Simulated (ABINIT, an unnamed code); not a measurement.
# Rb2Te (Fm-3m): changed settings of a GW run in ABINIT

A base run on Rb2Te (Fm-3m), then changed inputs.

Method: LDA and many-body steps on it, plane waves, in ABINIT 10.8.3.

### 1. The starting structure

Symmetry: Fm-3m, No. 225, cubic system. The conventional cell has a = 8.562 Å, b = 8.562 Å, c = 8.562 Å, α = 90.00°, β = 90.00°, γ = 90.00°. Nearest to Rb lie 4 Te at 3.71 Å. Nearest to Te lie 8 Rb at 3.71 Å. Farther neighbours and most contacts between anions are not listed.

The cell and positions are those that the Materials Project relaxed with its own functionals (PBE, PBE+U or r2SCAN), kept fixed. Spin-orbit coupling is left out unless a step names it.

### 2. Screening, 2×2×2 mesh, 166 bands, screening to 114.3 eV

This step: ABINIT 10.8.3; RPA screening on LDA, plane waves, norm-conserving pseudopotentials.

The RPA dielectric matrix is built and inverted for each q.

run.abi

```
acell 3*1.0 Angstrom
rprim 
  -0.000000000000 4.281104429000 4.281104429000
  4.281104429000 -0.000000000000 4.281104429000
  4.281104429000 4.281104429000 -0.000000000000
ntypat 2
znucl 37 52
natom 3
typat 1 1 2
xred 
  0.250000000000 0.250000000000 0.250000000000
  0.750000000000 0.750000000000 0.750000000000
  0.000000000000 0.000000000000 0.000000000000
pp_dirpath "pseudos"
pseudos "Rb.upf, Te.upf"
ecut 39
ngkpt 2 2 2
nshiftk 1
shiftk 0 0 0
kptopt 1
chksymbreak 0
istwfk *1
occopt 1
irdwfk 1
optdriver 3
nband 166
ecuteps 4.2
inclvkb 2
awtr 1
symchi 1
indata_prefix "in"
outdata_prefix "out"
tmpdata_prefix "tmp"
```

Started as:

```bash
OMP_NUM_THREADS=1 mpirun -n 4 abinit run.abi > log
```

The log of the run:

```text
.Version 10.8.3 of ABINIT. v10.8.2 released Aug 2026.

 Symmetries : space group Fm -3 m (#225); Bravais cF (face-center cubic)
[... echo of the input left out ...]
== DATASET  1 ==================================================================
-   mpi_nproc: 4, omp_nthreads: 1 (-1 if OMP is not activated)

--- !DatasetInfo
iteration_state: {dtset: 1, }
dimensions: {natom: 3, nkpt: 3, mband: 166, nsppol: 1, nspinor: 1, nspden: 1, mpw: 12339, }
cutoff_energies: {ecut:  39.0, pawecutdg:  -1.0, }
electrons: {nelect:   4.20000000E+01, charge:   0.00000000E+00, occopt:   1.00000000E+00, tsmear:   1.00000000E-02, }

 SCREENING: Calculation of the susceptibility and dielectric matrices

 Based on a program developped by R.W. Godby, V. Olevano, G. Onida, and L. Reining.
 Incorporated in ABINIT by V. Olevano, G.-M. Rignanese, and M. Torrent.
.Using double precision arithmetic ; gwpc =  8

[... cell and pseudopotentials left out ...]
--------------------------------------------------------------------------------

 ==== K-mesh for the wavefunctions ====
 Number of points in the irreducible wedge :     3
[... list of points left out ...]
 Together with 48 symmetry operations and time-reversal symmetry
 yields     8 points in the full Brillouin Zone.

 ==== Q-mesh for the screening function ====
 Number of points in the irreducible wedge :     3
[... list of points left out ...]
 Together with 48 symmetry operations and time-reversal symmetry
 yields     8 points in the full Brillouin Zone.

 setmesh: FFT mesh size selected  =    45x   45x   45
          total number of points  =        91125

 vcoul_init : cutoff-mode = AUXILIARY_FUNCTION
 q-points for optical limit:   1
     1)      0.000010    0.000020    0.000030

- screening: taking advantage of time-reversal symmetry
- Maximum band index for partially occupied states nbvw = 21
- Remaining bands to be divided among processors   nbcw = 145
- Number of bands treated by each node ~36

 Number of electrons calculated from density =   42.0000; Expected =   42.0000
 average of density, n =  0.039660
 r_s =    1.8191
 omega_plasma =   19.2103 [eV]

 calculating chi0 at frequencies [eV] :
  1    0.000000E+00    0.000000E+00
  2    0.000000E+00    1.921026E+01

--------------------------------------------------------------------------------
  q-point number  1        q = ( 0.000000, 0.000000, 0.000000) [r.l.u.]
--------------------------------------------------------------------------------
[... chi0 elements left out ...]
 For q-point:  0.000010 0.000020 0.000030
  dielectric constant =   4.5677
  dielectric constant without local fields =   5.7203

  Average fulfillment of the sum rule on Im[epsilon] for q-point    1 :     60.19  [%]
[... wings left out ...]
  q-point number  2        q = ( 0.500000, 0.000000, 0.000000) [r.l.u.]
--------------------------------------------------------------------------------
[... chi0 elements left out ...]
  Average fulfillment of the sum rule on Im[epsilon] for q-point    2 :     64.63  [%]

 [... 1 further q-points ...]
```

Elapsed: 28 s, on 4 MPI ranks of Intel Xeon 6975P-C (Granite Rapids), shared host; peak memory 1.8 GiB; 1.9 min of CPU time.

This step gave:

| Property | Result |
| --- | --- |
| ε∞ with local fields, on this mesh, along the program's q direction | 4.568 |
| the same without local fields | 5.720 |
| plasma frequency | 19.21 eV |
| plane waves in the screening matrix | 411 |

Local fields lower ε∞ by 20 %. On a Γ-centred mesh this coarse the value itself is usually too large, while a short band sum pulls it down.

### 3. Base

The self-energy is evaluated for the states that the input lists, and the levels follow from it, in one-shot runs by the linearised quasiparticle equation.

This step: G0W0 on LDA, plane waves, norm-conserving pseudopotentials.

run.abi, as its differences from that of step 2:

```diff
@@ -24,8 +24,17 @@
 irdwfk 1
-optdriver 3
+optdriver 4
 nband 166
+gwcalctyp 0
+ecutsigx 39
+symsigma 1
+nkptgw 2
+kptgw 
+  0.5000000000 0.5000000000 0.0000000000
+  0.0000000000 0.0000000000 0.0000000000
+bdgw 
+  20 23
+  19 24
 ecuteps 4.2
-inclvkb 2
-awtr 1
-symchi 1
+irdscr 1
+ppmodel 1
 indata_prefix "in"
```

The log of the run:

```text
.Version 10.8.3 of ABINIT. v10.8.2 released Aug 2026.

 Symmetries : space group Fm -3 m (#225); Bravais cF (face-center cubic)
[... echo of the input left out ...]
== DATASET  1 ==================================================================
-   mpi_nproc: 4, omp_nthreads: 1 (-1 if OMP is not activated)

--- !DatasetInfo
iteration_state: {dtset: 1, }
dimensions: {natom: 3, nkpt: 3, mband: 166, nsppol: 1, nspinor: 1, nspden: 1, mpw: 12339, }
cutoff_energies: {ecut:  39.0, pawecutdg:  -1.0, }
electrons: {nelect:   4.20000000E+01, charge:   0.00000000E+00, occopt:   1.00000000E+00, tsmear:   1.00000000E-02, }

 SIGMA: Calculation of the GW corrections

 Based on a program developped by R.W. Godby, V. Olevano, G. Onida, and L. Reining.
 Incorporated in ABINIT by V. Olevano, G.-M. Rignanese, and M. Torrent.
.Using double precision arithmetic ; gwpc =  8

[... cell and pseudopotentials left out ...]
--------------------------------------------------------------------------------

 ==== K-mesh for the wavefunctions ====
 Number of points in the irreducible wedge :     3
[... list of points left out ...]
 Together with 48 symmetry operations and time-reversal symmetry
 yields     8 points in the full Brillouin Zone.

 ==== Q-mesh for screening function ====
 Number of points in the irreducible wedge :     3
[... list of points left out ...]
 Together with 48 symmetry operations and time-reversal symmetry
 yields     8 points in the full Brillouin Zone.

 vcoul_init : cutoff-mode = AUXILIARY_FUNCTION
 q-points for optical limit:   1
     1)      0.000010    0.000020    0.000030
 setmesh: FFT mesh size selected  =    72x   72x   72
          total number of points  =       373248

 Number of electrons calculated from density =   42.0000; Expected =   42.0000
 average of density, n =  0.039660
 r_s =    1.8191
 omega_plasma =   19.2103 [eV]

 === KS Band Gaps ===
  >>>> For spin  1
   Minimum direct gap =   1.8515 [eV], located at k-point      :   0.0000  0.0000  0.0000
   Fundamental gap    =   1.6480 [eV], Top of valence bands at :   0.5000  0.5000  0.0000
                                       Bottom of conduction at :   0.0000  0.0000  0.0000
 SIGMA fundamental parameters:
 PLASMON POLE MODEL  1
 number of plane-waves for SigmaX                12339
 number of plane-waves for SigmaC and W            411
 number of plane-waves for wavefunctions         12339
 number of bands                                   166
 number of independent spin polarizations            1
 number of spinorial components                      1
 number of k-points in IBZ                           3
 number of q-points in IBZ                           3
 number of symmetry operations                      48
 number of k-points in BZ                            8
 number of q-points in BZ                            8
 number of frequencies for dSigma/dE                 9
 frequency step for dSigma/dE [eV]                0.25
 number of omega for Sigma on real axis              0
 max omega for Sigma on real axis  [eV]           0.00
 zcut for avoiding poles [eV]                     0.10

 EPSILON^-1 parameters (SCR file):
 dimension of the eps^-1 matrix on file            411
 dimension of the eps^-1 matrix used               411
 number of plane-waves for wavefunctions         12339
 number of bands                                   166
 number of q-points in IBZ                           3
 number of frequencies                               2
 number of real frequencies                          1
 number of imag frequencies                          1

 matrix elements of self-energy operator (all in [eV])

 Perturbative Calculation

--- !SelfEnergy_ee
iteration_state: {dtset: 1, }
kpoint     : [   0.500,    0.500,    0.000, ]
spin       : 1
KS_gap     :    2.845
QP_gap     :    3.922
Delta_QP_KS:    1.077
data: !SigmaeeData |
     Band     E0 <VxcDFT>   SigX SigC(E0)      Z dSigC/dE  Sig(E)    E-E0       E
       20   0.338 -11.563 -13.529   1.309   0.790  -0.265 -12.082  -0.520  -0.181
       21   0.338 -11.563 -13.529   1.309   0.790  -0.265 -12.082  -0.520  -0.181
       22   3.183  -5.514  -2.124  -2.721   0.834  -0.199  -4.956   0.558   3.741
       23   4.109  -7.358  -3.084  -3.028   0.825  -0.213  -6.331   1.027   5.136

--- !SelfEnergy_ee
iteration_state: {dtset: 1, }
kpoint     : [   0.000,    0.000,    0.000, ]
spin       : 1
KS_gap     :    1.852
QP_gap     :    3.118
Delta_QP_KS:    1.267
data: !SigmaeeData |
     Band     E0 <VxcDFT>   SigX SigC(E0)      Z dSigC/dE  Sig(E)    E-E0       E
       19   0.135 -11.127 -13.066   1.283   0.790  -0.266 -11.645  -0.519  -0.384
       20   0.135 -11.127 -13.066   1.283   0.790  -0.266 -11.645  -0.519  -0.384
       21   0.135 -11.127 -13.066   1.283   0.790  -0.266 -11.645  -0.519  -0.384
       22   1.987  -6.487  -2.827  -2.761   0.832  -0.202  -5.739   0.748   2.734
       23   4.592  -7.471  -3.104  -3.022   0.824  -0.214  -6.363   1.108   5.700
       24   4.592  -7.471  -3.104  -3.022   0.824  -0.214  -6.363   1.108   5.700

== END DATASET(S) ==============================================================
================================================================================

 -outvars: echo values of variables after computation  --------
           etotal      0.0000000000E+00
            nband         166
             nkpt           3
          spgroup         225
 [... the other variables as echoed above ...]

 Calculation completed.
```

Elapsed: 14 s, on 4 MPI ranks; peak memory 1.7 GiB; 56 s of CPU time.

Numbers from this step:

```
G0W0 gap on the points computed              : 2.915 eV
starting gap on the mesh                     : 1.648 eV
k of the valence top                         : 0.5, 0.5, 0
k of the conduction bottom                   : 0, 0, 0
Z at the valence top                         : 0.79
Z at the conduction bottom                   : 0.832
least direct G0W0 gap on the computed points : 3.118 eV
```

The gap on the mesh goes from 1.65 eV to 2.92 eV, a correction of +1.27 eV.

### 4. Scissors in G

run.abi, as its differences from that of step 3:

```diff
@@ -39,2 +39,3 @@
 ppmodel 1
+mbpt_sciss 0.5 eV
 indata_prefix "in"
```

The log of the run:

```text
.Version 10.8.3 of ABINIT. v10.8.2 released Aug 2026.

 Symmetries : space group Fm -3 m (#225); Bravais cF (face-center cubic)
[... echo of the input left out ...]
== DATASET  1 ==================================================================
-   mpi_nproc: 4, omp_nthreads: 1 (-1 if OMP is not activated)

--- !DatasetInfo
iteration_state: {dtset: 1, }
dimensions: {natom: 3, nkpt: 3, mband: 166, nsppol: 1, nspinor: 1, nspden: 1, mpw: 12339, }
cutoff_energies: {ecut:  39.0, pawecutdg:  -1.0, }
electrons: {nelect:   4.20000000E+01, charge:   0.00000000E+00, occopt:   1.00000000E+00, tsmear:   1.00000000E-02, }

 SIGMA: Calculation of the GW corrections

 Based on a program developped by R.W. Godby, V. Olevano, G. Onida, and L. Reining.
 Incorporated in ABINIT by V. Olevano, G.-M. Rignanese, and M. Torrent.
.Using double precision arithmetic ; gwpc =  8

[... cell and pseudopotentials left out ...]
--------------------------------------------------------------------------------

 ==== K-mesh for the wavefunctions ====
 Number of points in the irreducible wedge :     3
[... list of points left out ...]
 Together with 48 symmetry operations and time-reversal symmetry
 yields     8 points in the full Brillouin Zone.

 ==== Q-mesh for screening function ====
 Number of points in the irreducible wedge :     3
[... list of points left out ...]
 Together with 48 symmetry operations and time-reversal symmetry
 yields     8 points in the full Brillouin Zone.

 vcoul_init : cutoff-mode = AUXILIARY_FUNCTION
 q-points for optical limit:   1
     1)      0.000010    0.000020    0.000030
 setmesh: FFT mesh size selected  =    72x   72x   72
          total number of points  =       373248

 Number of electrons calculated from density =   42.0000; Expected =   42.0000
[...]
max omega for Sigma on real axis  [eV]           0.00
 zcut for avoiding poles [eV]                     0.10
 scissor energy [eV]                              0.50

 EPSILON^-1 parameters (SCR file):
 dimension of the eps^-1 matrix on file            411
 dimension of the eps^-1 matrix used               411
 number of plane-waves for wavefunctions         12339
 number of bands                                   166
 number of q-points in IBZ                           3
 number of frequencies                               2
 number of real frequencies                          1
 number of imag frequencies                          1

 matrix elements of self-energy operator (all in [eV])

 Perturbative Calculation

--- !SelfEnergy_ee
iteration_state: {dtset: 1, }
kpoint     : [   0.500,    0.500,    0.000, ]
spin       : 1
KS_gap     :    2.845
QP_gap     :    3.977
Delta_QP_KS:    1.132
data: !SigmaeeData |
     Band     E0 <VxcDFT>   SigX SigC(E0)      Z dSigC/dE  Sig(E)    E-E0       E
       20   0.338 -11.563 -13.529   1.338   0.791  -0.263 -12.060  -0.497  -0.158
       21   0.338 -11.563 -13.529   1.338   0.791  -0.263 -12.060  -0.497  -0.158
       22   3.183  -5.514  -2.124  -2.728   0.835  -0.198  -4.879   0.635   3.818
[...]
--- !SelfEnergy_ee
iteration_state: {dtset: 1, }
kpoint     : [   0.000,    0.000,    0.000, ]
spin       : 1
KS_gap     :    1.852
QP_gap     :    3.172
Delta_QP_KS:    1.321
data: !SigmaeeData |
     Band     E0 <VxcDFT>   SigX SigC(E0)      Z dSigC/dE  Sig(E)    E-E0       E
[...]
23   4.592  -7.471  -3.104  -3.030   0.824  -0.213  -6.281   1.190   5.782
       24   4.592  -7.471  -3.104  -3.030   0.824  -0.213  -6.281   1.190   5.782

== END DATASET(S) ==============================================================
================================================================================

 -outvars: echo values of variables after computation  --------
           etotal      0.0000000000E+00
            nband         166
             nkpt           3
          spgroup         225
 [... the other variables as echoed above ...]

 Calculation completed.
```

Run time: 15 s. Hardware: 4 MPI ranks; peak memory 1.7 GiB.

Numbers from this step:

- G0W0 gap on the points computed: 2.969 eV
- starting gap on the mesh: 1.648 eV
- k of the valence top: 0.5, 0.5, 0
- k of the conduction bottom: 0, 0, 0
- Z at the valence top: 0.791
- Z at the conduction bottom: 0.833
- least direct G0W0 gap on the computed points: 3.172 eV

### 5. Exchange cutoff of one hartree

run.abi, as its differences from that of step 4:

```diff
@@ -27,3 +27,3 @@
 gwcalctyp 0
-ecutsigx 39
+ecutsigx 1
 symsigma 1
@@ -39,3 +39,2 @@
 ppmodel 1
-mbpt_sciss 0.5 eV
 indata_prefix "in"
```

The log of the run:

```text
.Version 10.8.3 of ABINIT. v10.8.2 released Aug 2026.

 Symmetries : space group Fm -3 m (#225); Bravais cF (face-center cubic)
[... echo of the input left out ...]
== DATASET  1 ==================================================================
-   mpi_nproc: 4, omp_nthreads: 1 (-1 if OMP is not activated)

--- !DatasetInfo
iteration_state: {dtset: 1, }
dimensions: {natom: 3, nkpt: 3, mband: 166, nsppol: 1, nspinor: 1, nspden: 1, mpw: 12339, }
cutoff_energies: {ecut:  39.0, pawecutdg:  -1.0, }
electrons: {nelect:   4.20000000E+01, charge:   0.00000000E+00, occopt:   1.00000000E+00, tsmear:   1.00000000E-02, }

 SIGMA: Calculation of the GW corrections

 Based on a program developped by R.W. Godby, V. Olevano, G. Onida, and L. Reining.
 Incorporated in ABINIT by V. Olevano, G.-M. Rignanese, and M. Torrent.
.Using double precision arithmetic ; gwpc =  8

[... cell and pseudopotentials left out ...]
--------------------------------------------------------------------------------

 ==== K-mesh for the wavefunctions ====
 Number of points in the irreducible wedge :     3
[... list of points left out ...]
 Together with 48 symmetry operations and time-reversal symmetry
 yields     8 points in the full Brillouin Zone.

 ==== Q-mesh for screening function ====
 Number of points in the irreducible wedge :     3
[... list of points left out ...]
 Together with 48 symmetry operations and time-reversal symmetry
 yields     8 points in the full Brillouin Zone.

 vcoul_init : cutoff-mode = AUXILIARY_FUNCTION
 q-points for optical limit:   1
     1)      0.000010    0.000020    0.000030
 setmesh: FFT mesh size selected  =    40x   40x   40
          total number of points  =        64000

 Number of electrons calculated from density =   42.0000; Expected =   42.0000
[...]
number of omega for Sigma on real axis              0
 max omega for Sigma on real axis  [eV]           0.00
 zcut for avoiding poles [eV]                     0.10

 EPSILON^-1 parameters (SCR file):
 dimension of the eps^-1 matrix on file            411
 dimension of the eps^-1 matrix used                59
 number of plane-waves for wavefunctions         12339
 number of bands                                   166
 number of q-points in IBZ                           3
 number of frequencies                               2
 number of real frequencies                          1
 number of imag frequencies                          1

 matrix elements of self-energy operator (all in [eV])

 Perturbative Calculation

--- !SelfEnergy_ee
iteration_state: {dtset: 1, }
kpoint     : [   0.500,    0.500,    0.000, ]
spin       : 1
KS_gap     :    2.845
QP_gap     :    2.422
Delta_QP_KS:   -0.422
data: !SigmaeeData |
     Band     E0 <VxcDFT>   SigX SigC(E0)      Z dSigC/dE  Sig(E)    E-E0       E
       20   0.338 -11.563 -11.449   1.557   0.801  -0.249 -10.225   1.338   1.676
       21   0.338 -11.563 -11.449   1.557   0.801  -0.249 -10.225   1.338   1.676
       22   3.183  -5.514  -1.647  -2.771   0.835  -0.198  -4.599   0.915   4.098
[...]
--- !SelfEnergy_ee
iteration_state: {dtset: 1, }
kpoint     : [   0.000,    0.000,    0.000, ]
spin       : 1
KS_gap     :    1.852
QP_gap     :    2.181
Delta_QP_KS:    0.329
data: !SigmaeeData |
     Band     E0 <VxcDFT>   SigX SigC(E0)      Z dSigC/dE  Sig(E)    E-E0       E
[...]
23   4.592  -7.471  -2.363  -3.072   0.826  -0.211  -5.791   1.680   6.272
       24   4.592  -7.471  -2.363  -3.072   0.826  -0.211  -5.791   1.680   6.272

== END DATASET(S) ==============================================================
================================================================================

 -outvars: echo values of variables after computation  --------
           etotal      0.0000000000E+00
            nband         166
             nkpt           3
          spgroup         225
 [... the other variables as echoed above ...]

 Calculation completed.
```

Elapsed: 5.1 s, on 4 MPI ranks; peak memory 1 GiB; 19 s of CPU time.

The run ended normally, though the input holds a fault or crude settings.

The fault put into this input: exchange cutoff of one hartree. It printed a gap of 1.78 eV, an artefact of the input.

### 6. The runs together

Times are wall times on 4 MPI ranks of Intel Xeon 6975P-C (Granite Rapids), shared host, good to a factor of about two. A run's time includes the screening step that it read.

```csv
run,mesh,bands,screening cutoff (eV),DFT gap (eV),gap on the mesh (eV),direct (eV),ε∞ used,time
base,2×2×2,166,114.3,1.648,2.915,3.118,4.57,42 s
scissors in G,2×2×2,166,114.3,1.648,2.969,3.172,4.57,43 s
```

### 7. What came out

```yaml
base: 2.915 eV
scissors_in_g: 2.969 eV
known_limits: not at the basis limit; no spin-orbit coupling; coarse k mesh
```

In words: Scissors in G: +0.054 eV against base (keys changed: mbpt_sciss). Bands and cutoff are finite, so the gap is not at the basis limit. The miss can reach some tenths of an eV and take either sign; the mesh is an error of its own. In the G0W0 runs levels were corrected at 2 k points alone, so a gap called «on the mesh» is the least over those, and an edge elsewhere would be missed. The 2×2×2 mesh is coarse for this cell, which bears on the long-range parts of exchange and screening. The many-body steps are scalar-relativistic: spin-orbit coupling is not in them.

[Paths, hosts, dates, memory and timing lines, banners, echoed tables and standing remarks are left out of the program output.]

[Logs are printed without paths, hosts, clocks, repeated set-up lines and the standing remarks that a program may print on its own settings, such as how far it seeks lower states.]

[Runs of the session that timed out or met a known fault of the program may be left out.]

[Hosts, paths, dates, database ids (printed as entryN), source tags and the programs' standing remarks are cut or masked in the printed files.]

[G0W0 gaps are taken among the corrected bands and points alone; a level outside them can change the order at an edge.]

[Where the unnamed code stands beside ABINIT at settings called matched, ABINIT's density can come from a denser mesh and the files from another edition; pairs whose starting gaps differed by over 0.03 eV were left out, so agreement reads better than it is.]
